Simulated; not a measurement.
## λ, α²F and ρ(T) of CaSi2 (P-3m1)

The plan: relax CaSi2 (P-3m1), check its phonons, and, if the lattice is stable, compute its Eliashberg function and ρ(T).

Main program and level: unnamed code; DFT PBEsol, scalar-relativistic, plane waves, PAW; PAW set soft_1, in the first sound run; inputs show where later runs differ.

Report form: the programs' logs are mostly left out.

### 1. The structure

It takes space group P-3m1 (No. 164, trigonal). Conventional cell: a = 3.850 Å, b = 3.850 Å, c = 5.200 Å, α = 90.00°, β = 90.00°, γ = 120.00°. Nearest to Ca lie 6 Si at 3.04 Å. Nearest to Si lie 3 Si at 2.45 Å and 3 Ca at 3.04 Å. Farther neighbours are not listed.

### 2. Rough relaxation

The start is far from rest, so a relaxation with loose thresholds does the first part.

Contents of input.yaml:

```yaml
crystal:
  lattice:
    - [3.85, 0.0, 0.0]
    - [-1.925, 3.3341978046, 0.0]
    - [0.0, 0.0, 5.2]
  atoms:
    - { symbol: Ca, position: [0.0, 0.0, 0.0] }
    - { symbol: Si, position: [0.3333333333, 0.6666666667, 0.4] }
    - { symbol: Si, position: [0.6666666667, 0.3333333333, 0.6] }
kpoints:
  mp_grid: { grid: [6, 6, 4] }
hamiltonian:
  xc: pbesol
  pseudopotentials: { kind: paw, paw: { folder: soft_1 }, xc_functional: pbe }
scf:
  occupations: { method: gaussian, width: 0.1 }
output:
  forces: true
  stress: true
  eigenvalues: true
relax:
  adjacent_minimum: "off"
  f_tol: 0.05
  max_steps: 80
  cell: { stress_tol: 0.5 }
```

The run is started by

```
dft run input.yaml --threads 4 --pin off --max-ram 12288MiB --backend cpu --events-out ev --progress --plain --runs-dir out
```

Wall time 4.6 s (4 threads of Arm Neoverse V1, shared host); peak memory 0.32 GiB.

The steps of the relaxation:

```
step  energy less that of the first step (eV)  largest force component (eV/Å)  pressure (GPa)  volume (Å³)
   1                                   0.0000                          0.8475           -3.03        66.75
   2                                  -0.1177                          0.1551           -2.25        65.04
   3                                  -0.1325                          0.1165            1.45        61.24
   4                                  -0.1413                          0.0833            0.07        62.33
   5                                  -0.1481                          0.0827           -0.41        62.36
   6                                  -0.1355                          0.0805           -0.87        61.19
   7                                  -0.1520                          0.0227            1.16        60.51
   8                                  -0.1273                          0.1599           -1.85        62.22
   9                                  -0.1555                          0.0035            0.05        61.30
 10*                                  -0.1554                          0.0036            0.05        61.30
```

Relaxation steps marked * repeat the geometry before them on a plane-wave basis chosen anew for their cell, so energy and pressure can jump there. Relaxation steps 6, 8 were tried and not accepted.

The run keeps the 12 symmetry operations that it works with, so distortions that break them were not tested.

| conventional cell, symmetrised | before | after | change |
| --- | --- | --- | --- |
| a (Å) | 3.850 | 3.913 | +1.6 % |
| b (Å) | 3.850 | 3.913 | +1.6 % |
| c (Å) | 5.200 | 4.623 | -11.1 % |
| volume (Å³/atom) | 22.25 | 20.43 | -8.2 % |

The atoms that moved most (Å, as changes of fractional coordinates times the final cell):

```
atom     dx     dy      dz  length
 Si2  0.000  0.000   0.104   0.104
 Si3  0.000  0.000  -0.104   0.104
```

Final coordinates:

```cif
data_structure
_symmetry_space_group_name_H-M 'P 1'
_symmetry_Int_Tables_number 1
_cell_length_a 3.9130
_cell_length_b 3.9130
_cell_length_c 4.6228
_cell_angle_alpha 90.000
_cell_angle_beta 90.000
_cell_angle_gamma 120.000
_cell_volume 61.30
loop_
_atom_site_label
_atom_site_type_symbol
_atom_site_fract_x
_atom_site_fract_y
_atom_site_fract_z
_atom_site_occupancy
Ca1 Ca 0.00000 0.00000 0.00000 1
Si2 Si 0.33333 0.66667 0.42253 1
Si3 Si 0.66667 0.33333 0.57747 1
```

This step gave:

* pressure: 0.04798 GPa
* volume per atom: 20.43 Å³/atom
* metallic on mesh: yes
* gap on the k-mesh: 0 eV

The largest force is now 0.0036 eV/Å and the largest stress component 0.13 GPa.

### 3. Relaxing cell and atoms

The structure is brought to rest under this functional.

input.yaml, the sections that differ from step 2:

```yaml
crystal:
  lattice:
    - [3.9129728999, 0.0, 0.0]
    - [-1.95648645, 3.3887339357, 0.0]
    - [0.0, 0.0, 4.6227617662]
  atoms:
    - { symbol: Ca, position: [0.0, 0.0, 0.0] }
    - { symbol: Si, position: [0.3333333333, 0.6666666667, 0.4225317564] }
    - { symbol: Si, position: [0.6666666667, 0.3333333333, 0.5774682436] }
kpoints:
  mp_grid: { grid: [9, 9, 6] }
output:
  forces: true
  stress: true
  eigenvalues: true
  write_density: true
  write_potential: true
  elf: true
  volumetric_format: npy
relax:
  adjacent_minimum: "off"
  f_tol: 0.005
  max_steps: 80
  cell: { stress_tol: 0.05 }
# hamiltonian, scf: as in step 2
```

The job ended after 6.3 s (4 threads; peak memory 0.38 GiB; 23 s of CPU time).

The steps of the relaxation:

| step | energy less that of the first step (eV) | largest force component (eV/Å) | pressure (GPa) | volume (Å³) |
| --- | --- | --- | --- | --- |
| 1 | 0.0000 | 0.1501 | 0.19 | 61.30 |
| 2 | -0.0167 | 0.1134 | 0.54 | 61.63 |
| 3 | -0.0205 | 0.0235 | 0.08 | 62.41 |
| 4 | -0.0209 | 0.0071 | 0.07 | 62.28 |
| 5 | -0.0209 | 0.0069 | -0.07 | 62.39 |
| 6 | -0.0210 | 0.0001 | 0.00 | 62.34 |
| 7 | -0.0210 | 0.0001 | 0.00 | 62.34 |

The log counts 1 steps on a newly chosen plane-wave basis, not all of them marked here; energy and pressure can jump at such steps. Relaxation step 5 was tried and not accepted.

```csv
"conventional cell, symmetrised",before,after,change
a (Å),3.913,3.876,-0.9 %
b (Å),3.913,3.876,-0.9 %
c (Å),4.623,4.792,+3.7 %
volume (Å³/atom),20.43,20.78,+1.7 %
```

The atoms that moved most (Å, as changes of fractional coordinates times the final cell):

| atom | dx | dy | dz | length |
| --- | --- | --- | --- | --- |
| Si2 | 0.000 | 0.000 | -0.036 | 0.036 |
| Si3 | 0.000 | 0.000 | 0.036 | 0.036 |

The relaxed structure:

```cif
data_structure
_symmetry_space_group_name_H-M 'P 1'
_symmetry_Int_Tables_number 1
_cell_length_a 3.8758
_cell_length_b 3.8758
_cell_length_c 4.7918
_cell_angle_alpha 90.000
_cell_angle_beta 90.000
_cell_angle_gamma 120.000
_cell_volume 62.34
loop_
_atom_site_label
_atom_site_type_symbol
_atom_site_fract_x
_atom_site_fract_y
_atom_site_fract_z
_atom_site_occupancy
Ca1 Ca 0.00000 0.00000 0.00000 1
Si2 Si 0.33333 0.66667 0.41496 1
Si3 Si 0.66667 0.33333 0.58504 1
```

This step gave:

```
pressure        : 0.001880 GPa
volume per atom : 20.78 Å³/atom
```

ELF in the ac plane at fractional y = 0.333, with atoms of Si within 0.2 Å of it. It is the smooth field of the valence electrons, not physical close to the nuclei.

Values, 17 rows by 14 columns, each cell a mean:
```
0.07 0.11 0.14 0.11 0.07 0.07 0.17 0.44 0.63 0.71 0.67 0.52 0.26 0.11
0.07 0.06 0.07 0.06 0.06 0.13 0.35 0.69 0.82 0.87 0.85 0.74 0.48 0.21
0.15 0.06 0.04 0.05 0.10 0.31 0.60 0.84 0.90 0.92 0.91 0.86 0.70 0.43
0.31 0.15 0.09 0.11 0.24 0.51 0.74 0.87 0.90 0.91 0.90 0.88 0.79 0.62
0.46 0.28 0.19 0.23 0.39 0.62 0.76 0.80 0.78 0.77 0.77 0.79 0.78 0.69
0.57 0.42 0.33 0.37 0.52 0.67 0.72 0.62 0.52 0.53 0.52 0.57 0.70 0.71
0.63 0.51 0.43 0.47 0.59 0.71 0.71 0.52 0.42 0.50 0.44 0.46 0.66 0.73
0.68 0.58 0.50 0.54 0.65 0.74 0.74 0.55 0.36 0.34 0.33 0.46 0.70 0.76
0.69 0.60 0.53 0.56 0.66 0.74 0.76 0.63 0.43 0.31 0.36 0.56 0.73 0.76
0.67 0.60 0.55 0.57 0.64 0.70 0.72 0.67 0.56 0.47 0.51 0.63 0.71 0.71
0.62 0.59 0.57 0.58 0.61 0.62 0.62 0.60 0.56 0.53 0.54 0.58 0.61 0.62
0.55 0.57 0.57 0.57 0.56 0.53 0.50 0.46 0.44 0.43 0.43 0.45 0.48 0.51
0.41 0.43 0.44 0.44 0.42 0.39 0.34 0.29 0.27 0.26 0.26 0.28 0.31 0.36
0.22 0.23 0.23 0.23 0.23 0.22 0.20 0.18 0.16 0.15 0.15 0.16 0.19 0.21
0.10 0.11 0.11 0.11 0.10 0.10 0.10 0.11 0.11 0.12 0.11 0.11 0.10 0.10
0.07 0.11 0.14 0.11 0.07 0.06 0.07 0.11 0.15 0.17 0.16 0.12 0.08 0.06
0.08 0.14 0.17 0.14 0.08 0.05 0.08 0.19 0.30 0.37 0.34 0.23 0.11 0.06
```
Columns run along a (3.9 Å), rows up along c (4.8 Å). Atoms in or near the plane, at fractional coordinates: Si at (0.67, 0.59).

Valence density in the ac plane at fractional y = 0.333, with atoms of Si within 0.2 Å of it. It is the smooth field of the valence electrons, not physical close to the nuclei.

Ten even steps from '_' (0.05 e/Å³) to '@' (0.40 e/Å³), each cell a mean:
```
..::--::....__..............
..............::------::....
....____....::==++****++--::
....____..::==##@@@@@@%%++--
::......::==**@@@@@@@@@@##++
==::::::--++%%%%**++**%%%%**
++------==##@@%%==----**@@%%
**++====++##@@%%++--==##@@%%
**++++++**##@@@@##++**%%@@%%
**++++++++**##%%##########**
==============++++++++++====
--======------::::::::::::--
::------::::................
..::::::::..______________..
..::::::..__________________
..------::__________________
..--==--::__________________
```
Columns run along a (3.9 Å), rows up along c (4.8 Å). Atoms in or near the plane, at fractional coordinates: Si at (0.67, 0.59).

Electrostatic potential energy in the ac plane at fractional y = 0.333, with atoms of Si within 0.2 Å of it. With pseudopotentials it is smooth inside the atoms' cores, unlike the true potential.

Ten even steps from '_' (-27 eV) to '@' (11 eV), each cell a mean:
```
%%%%##%%%%@@@@@@@@@@@@@@@@@@
%%%%%%%%%%@@@@@@@@@@@@@@@@@@
@@@@%%%%@@@@@@@@@@%%%%@@@@@@
@@@@@@@@@@@@%%%%******##%%@@
@@@@@@@@@@@@%%++::__..--##%%
@@@@@@@@@@%%**..__::..__==##
@@@@@@@@@@%%++__::##==__--##
%%@@%%%%%%%%**__..==::__==##
%%%%%%%%%%%%##--______..**%%
%%%%%%%%%%%%%%**==----**%%%%
@@%%%%%%%%@@@@%%%%##%%%%@@@@
@@%%%%%%@@@@@@@@@@@@@@@@@@@@
@@@@%%%%@@@@@@@@@@@@@@@@@@@@
@@%%%%%%@@@@@@@@@@@@@@@@@@@@
%%%%%%%%%%@@@@@@@@@@@@@@@@@@
%%%%%%%%%%@@@@@@@@@@@@@@@@@@
%%######%%%%@@@@@@@@@@@@@@@@
```
Columns run along a (3.9 Å; values clipped at the 3rd and 97th percentile), rows up along c (4.8 Å). Atoms in or near the plane, at fractional coordinates: Si at (0.67, 0.59).

The largest force is now 8.0e-5 eV/Å and the largest stress component 0.0022 GPa.

### 4. Relaxing tightly for phonons

No force is left; the cell is relaxed once more with another smearing and tight thresholds.

input.yaml, the sections that differ from step 3:

```yaml
crystal:
  lattice:
    - [3.8758464709, 0.0, 0.0]
    - [-1.9379232355, 3.3565815049, 0.0]
    - [0.0, 0.0, 4.7917788721]
  atoms:
    - { symbol: Ca, position: [0.0, 0.0, 0.0] }
    - { symbol: Si, position: [0.3333333333, 0.6666666667, 0.4149618842] }
    - { symbol: Si, position: [0.6666666667, 0.3333333333, 0.5850381158] }
scf:
  occupations: { method: methfessel_paxton, width: 0.2 }
output:
  forces: true
  stress: true
  eigenvalues: true
relax:
  adjacent_minimum: "off"
  f_tol: 0.001
  max_steps: 60
  cell: { stress_tol: 0.01 }
# kpoints, hamiltonian: as in step 3
```

Run time: 2.1 s. Hardware: 4 threads; peak memory 0.37 GiB; 7.6 s of CPU time.

Little changed from the start: no atom moved by 0.005 Å and no cell edge by 0.1 %.

This step gave:

```yaml
pressure: 0.005840 GPa
```

The largest force is now 9.0e-4 eV/Å and the largest stress component 0.0095 GPa, small enough for phonons.

### 5. Lattice stability: q 2×2×2, k 6×6×4

Couplings are defined for a stable lattice alone, so phonons come first.

input.yaml, the sections that differ from step 4:

```yaml
kpoints:
  mp_grid: { grid: [6, 6, 4] }
output:
  eigenvalues: true
phonons:
  method: dfpt
  qmesh: [2, 2, 2]
  temperatures: { t_max: 1000, t_step: 50 }
  qpath:
    path:
      - [[0.0, 0.0, 0.0], [0.5, 0.0, 0.0], [0.33333333, 0.33333333, 0.0], [0.0, 0.0, 0.0], [0.0, 0.0, 0.5], [0.5, 0.0, 0.5], [0.33333333, 0.33333333, 0.5], [0.0, 0.0, 0.5]]
      - [[0.5, 0.0, 0.5], [0.5, 0.0, 0.0]]
      - [[0.33333333, 0.33333333, 0.5], [0.33333333, 0.33333333, 0.0]]
    npoints: 10
# crystal, hamiltonian, scf: as in step 4
# relax: removed
```

Run time: 19 s. Hardware: 4 threads; peak memory 0.47 GiB.

This step gave:

```
zero point energy                                                              : 0.1300 eV/cell
share of imaginary modes in the plain interpolation between solved wavevectors : 0
highest frequency, solved or plainly interpolated                              : 438.8 cm⁻¹
Debye temperature (second moment)                                              : 485 K
```

Solved on the 2×2×2 mesh alone; all other wavevectors are interpolated. The phonon branches at the labelled points (cm⁻¹):

```csv
point,branch 1,branch 2,branch 3,branch 4,branch 5,branch 6,branch 7,branch 8,branch 9
Γ,0,0,0,188,188,220,266,432,432
halfway,92,92,153,167,180,205,308,423,428
M,124,150,153,158,178,243,375,375,422
halfway,113,122,130,204,211,240,368,374,421
K,103,118,118,230,230,241,366,366,420
halfway,72,140,149,164,181,215,315,418,427
Γ,0,0,0,188,188,220,266,432,432
halfway,70,70,84,172,172,200,277,436,436
A,126,126,134,134,138,167,285,439,439
halfway,79,96,120,181,197,211,302,421,430
L,93,93,163,188,206,221,362,374,419
halfway,113,130,161,180,209,210,361,373,418
H,142,160,160,184,184,204,366,366,416
halfway,77,104,147,158,210,212,310,415,427
A,126,126,134,134,138,167,285,439,439
jump to L,93,93,163,188,206,221,362,374,419
halfway,113,120,139,191,193,231,369,375,421
M,124,150,153,158,178,243,375,375,422
jump to H,142,160,160,184,184,204,366,366,416
halfway,119,133,133,213,213,226,366,366,418
K,103,118,118,230,230,241,366,366,420
```

Lowest modes at the softest wavevector of the mesh. The modes at q = (0.000, 0.500, 0.500) (shares of kinetic energy by element, %):

```
mode  frequency (cm⁻¹)  Ca %  Si %
   1              92.8    55    45
   2              93.1    49    51
   3             162.6    87    13
   4             188.5     0   100
   5             206.0    51    49
   6             220.6    55    45
```

Displacements in mode 1 (92.8 cm⁻¹), the largest set to 1, in the home cell:
```
Ca1  0.00 -0.38  1.00
Si2  0.00  0.34 -0.73
Si3  0.00  0.34 -0.73
```

Displacements in mode 5 (206.0 cm⁻¹), the largest set to 1, in the home cell:
```
Ca1 1.00 0.00 0.00
Si2 0.82 0.00 0.00
Si3 0.82 0.00 0.00
```

Among the solved wavevectors the lowest mode, translations apart, is 92.8 cm⁻¹, so these are real on this k mesh.

### 6. Electron–phonon run: q 2×2×2, k 6×6×4, scattering 8×8×8

The cheapest meshes give a first estimate and the cost of a run.

input.yaml, as its differences from that of step 5:

```diff
@@ -28 +28,6 @@
     npoints: 10
+  electrical_resistivity:
+    mesh: [8, 8, 8]
+    temperatures: [20.0, 50.0, 77.0, 100.0, 150.0, 200.0, 300.0, 400.0, 600.0, 800.0]
+  superconductivity: { mesh: [8, 8, 8], eliashberg_equations: false }
+  electron_occupations: "off"
```

Run time: 38 s. Hardware: 4 threads; peak memory 0.72 GiB.

Numbers from this step:

```
resistivity at 300 K                 : 25.59 μΩ cm, mean of the axes
coupling constant λ                  : 0.227
density of states at the Fermi level : 0.3069 states/eV a spin and cell
log mean phonon energy ħω_log        : 21.97 meV
transport coupling constant λ_tr     : 0.2374, 0.2374, 0.2463 (xx, yy, zz)
Drude plasma energy                  : 3.424, 3.424, 2.767 eV (xx, yy, zz)
resistivity times mean free path     : 30.86, 30.86, 40.18 × 10⁻¹⁶ Ω m² (xx, yy, zz)
second-moment phonon energy ħω₂      : 29.26 meV
```

Phonon-limited, linearised Boltzmann equation on a 8x8x8 mesh. The resistivity by temperature; values in μΩ cm:

| temperature (K) | along x | along z |
| --- | --- | --- |
| 20 | 0.0232 | 0.0370 |
| 50 | 0.691 | 1.13 |
| 77 | 2.16 | 3.45 |
| 100 | 3.84 | 6.12 |
| 150 | 8.08 | 13.0 |
| 200 | 12.5 | 20.2 |
| 300 | 21.2 | 34.3 |
| 400 | 29.6 | 47.7 |
| 600 | 45.9 | 73.5 |
| 800 | 61.9 | 98.7 |

Some states were left unconverged by the eigensolver. By its own test the run is not converged in the mesh. λ = 0.227 and 25.6 μΩ cm at 300 K. The run's own test puts 133 % between its two finest meshes on the component of the resistivity at 300 K that moves most, so it is not converged. By the run's own test λ moves by 15 % between its two finest scattering meshes.

### 7. Resistivity: q 3×3×2, k 6×6×4, scattering 12×12×8

The next rung changes the q mesh, which sets the reach of the force constants and couplings; the scattering mesh, which samples the Fermi surface; the phonon self-energy between the q points, now taken in.

input.yaml, as its differences from that of step 6:

```diff
@@ -20,3 +20,3 @@
   method: dfpt
-  qmesh: [2, 2, 2]
+  qmesh: [3, 3, 2]
   temperatures: { t_max: 1000, t_step: 50 }
@@ -29,5 +29,4 @@
   electrical_resistivity:
-    mesh: [8, 8, 8]
+    mesh: [12, 12, 8]
     temperatures: [20.0, 50.0, 77.0, 100.0, 150.0, 200.0, 300.0, 400.0, 600.0, 800.0]
-  superconductivity: { mesh: [8, 8, 8], eliashberg_equations: false }
-  electron_occupations: "off"
+  superconductivity: { mesh: [12, 12, 8] }
```

It took 6.6 min on 4 threads; peak memory 3.3 GiB.

This step gave:

```
zero point energy                    : 0.1293 eV/cell
Debye temperature (second moment)    : 481 K
resistivity at 300 K                 : 20.66 μΩ cm, mean of the axes
coupling constant λ                  : 0.2305
density of states at the Fermi level : 0.313 states/eV a spin and cell
log mean phonon energy ħω_log        : 21.37 meV
transport coupling constant λ_tr     : 0.2422, 0.2422, 0.2314 (xx, yy, zz)
Drude plasma energy                  : 3.957, 3.957, 2.887 eV (xx, yy, zz)
resistivity times mean free path     : 25.5, 25.5, 39.29 × 10⁻¹⁶ Ω m² (xx, yy, zz)
second-moment phonon energy ħω₂      : 29.15 meV
```

The Eliashberg function α²F has structure finer than the step of the table below, so its rows give means over 2 meV, whole bins alone (the curve runs from 0.213 to 54.4 meV). Peaks (meV: height): α²F 26.2: 0.176, 37.3: 0.316, 51.8: 0.572; α²F tr 26.2: 0.155, 27.5: 0.170, 37.3: 0.376, 51.8: 0.533.

Eliashberg function α²F against phonon energy; means over each step:

| phonon energy (meV) | α²F | α²F tr |
| --- | --- | --- |
| 2 | 1.2e-4 | 7.1e-5 |
| 4 | 0.00291 | 0.00246 |
| 6 | 0.00967 | 0.0100 |
| 8 | 0.0164 | 0.0210 |
| 10 | 0.0378 | 0.0427 |
| 12 | 0.0666 | 0.0742 |
| 14 | 0.0446 | 0.0445 |
| 16 | 0.0539 | 0.0524 |
| 18 | 0.0442 | 0.0455 |
| 20 | 0.0319 | 0.0388 |
| 22 | 0.0778 | 0.0914 |
| 24 | 0.0884 | 0.0895 |
| 26 | 0.136 | 0.122 |
| 28 | 0.115 | 0.121 |
| 30 | 0.0151 | 0.0137 |
| 32 | 0 | 0 |
| 34 | 0 | 0 |
| 36 | 0.0636 | 0.0547 |
| 38 | 0.131 | 0.146 |
| 40 | 0.0432 | 0.0436 |
| 42 | 0.0374 | 0.0344 |
| 44 | 0.0411 | 0.0328 |
| 46 | 0.0336 | 0.0276 |
| 48 | 0.0484 | 0.0492 |
| 50 | 0.0348 | 0.0433 |
| 52 | 0.240 | 0.241 |

Some states were left unconverged by the eigensolver. By its own test the run is not converged in the mesh. λ = 0.231 and 20.7 μΩ cm at 300 K, against 0.227 and 25.6 in the run with q 2×2×2, k 6×6×4, scattering 8×8×8 (+1.5 % and -19.3 %). The run's own test puts 104 % between its two finest meshes on the component of the resistivity at 300 K that moves most, more than that change.

### 8. Relaxing tightly for phonons (LDA, PAW)

The cell is relaxed at this level, with tight thresholds.

This step: DFT LDA, scalar-relativistic, plane waves, PAW; PAW set soft_1.

input.yaml, the sections that differ from step 7:

```yaml
kpoints:
  mp_grid: { grid: [9, 9, 6] }
hamiltonian:
  xc: lda
  pseudopotentials: { kind: paw, paw: { folder: soft_1 }, xc_functional: pbe }
output:
  forces: true
  stress: true
  eigenvalues: true
relax:
  adjacent_minimum: "off"
  f_tol: 0.001
  max_steps: 60
  cell: { stress_tol: 0.01 }
# crystal, scf: as in step 7
# phonons: removed
```

Total energies of two functionals don't compare.

Elapsed: 5.1 s, on 4 threads; peak memory 0.36 GiB; 19 s of CPU time.

The steps of the relaxation:

```csv
step,energy less that of the first step (eV),largest force component (eV/Å),pressure (GPa),volume (Å³)
1,0.0000,0.0316,-1.98,62.34
2,-0.0111,0.0930,0.11,60.35
3,-0.0122,0.0443,-0.13,60.49
4,-0.0124,0.0095,-0.06,60.40
5,-0.0125,0.0002,0.00,60.36
6,-0.0124,0.0002,0.00,60.36
```

The log counts 1 steps on a newly chosen plane-wave basis, not all of them marked here; energy and pressure can jump at such steps.

```csv
"conventional cell, symmetrised",before,after,change
a (Å),3.876,3.847,-0.7 %
b (Å),3.876,3.847,-0.7 %
c (Å),4.792,4.710,-1.7 %
volume (Å³/atom),20.78,20.12,-3.2 %
```

Final coordinates:

```
Ca Si
1.0
     3.84700    0.00000    0.00000
    -1.92350    3.33160    0.00000
     0.00000    0.00000    4.70961
Ca Si
1 2
Direct
  0.00000 0.00000 0.00000
  0.33333 0.66667 0.41390
  0.66667 0.33333 0.58610
```

This step gave:

| Property | Result |
| --- | --- |
| pressure | -0.001543 GPa |
| volume per atom | 20.12 Å³/atom |

The largest force is now 2.1e-4 eV/Å and the largest stress component 0.0055 GPa, small enough for phonons.

(Continued in part 2 of 2.)

[Logs are printed without paths, hosts, clocks, repeated set-up lines and the standing remarks that a program may print on its own settings, such as how far it seeks lower states.]

[Hosts, paths, dates, database ids (printed as entryN), source tags and the programs' standing remarks are cut or masked in the printed files.]
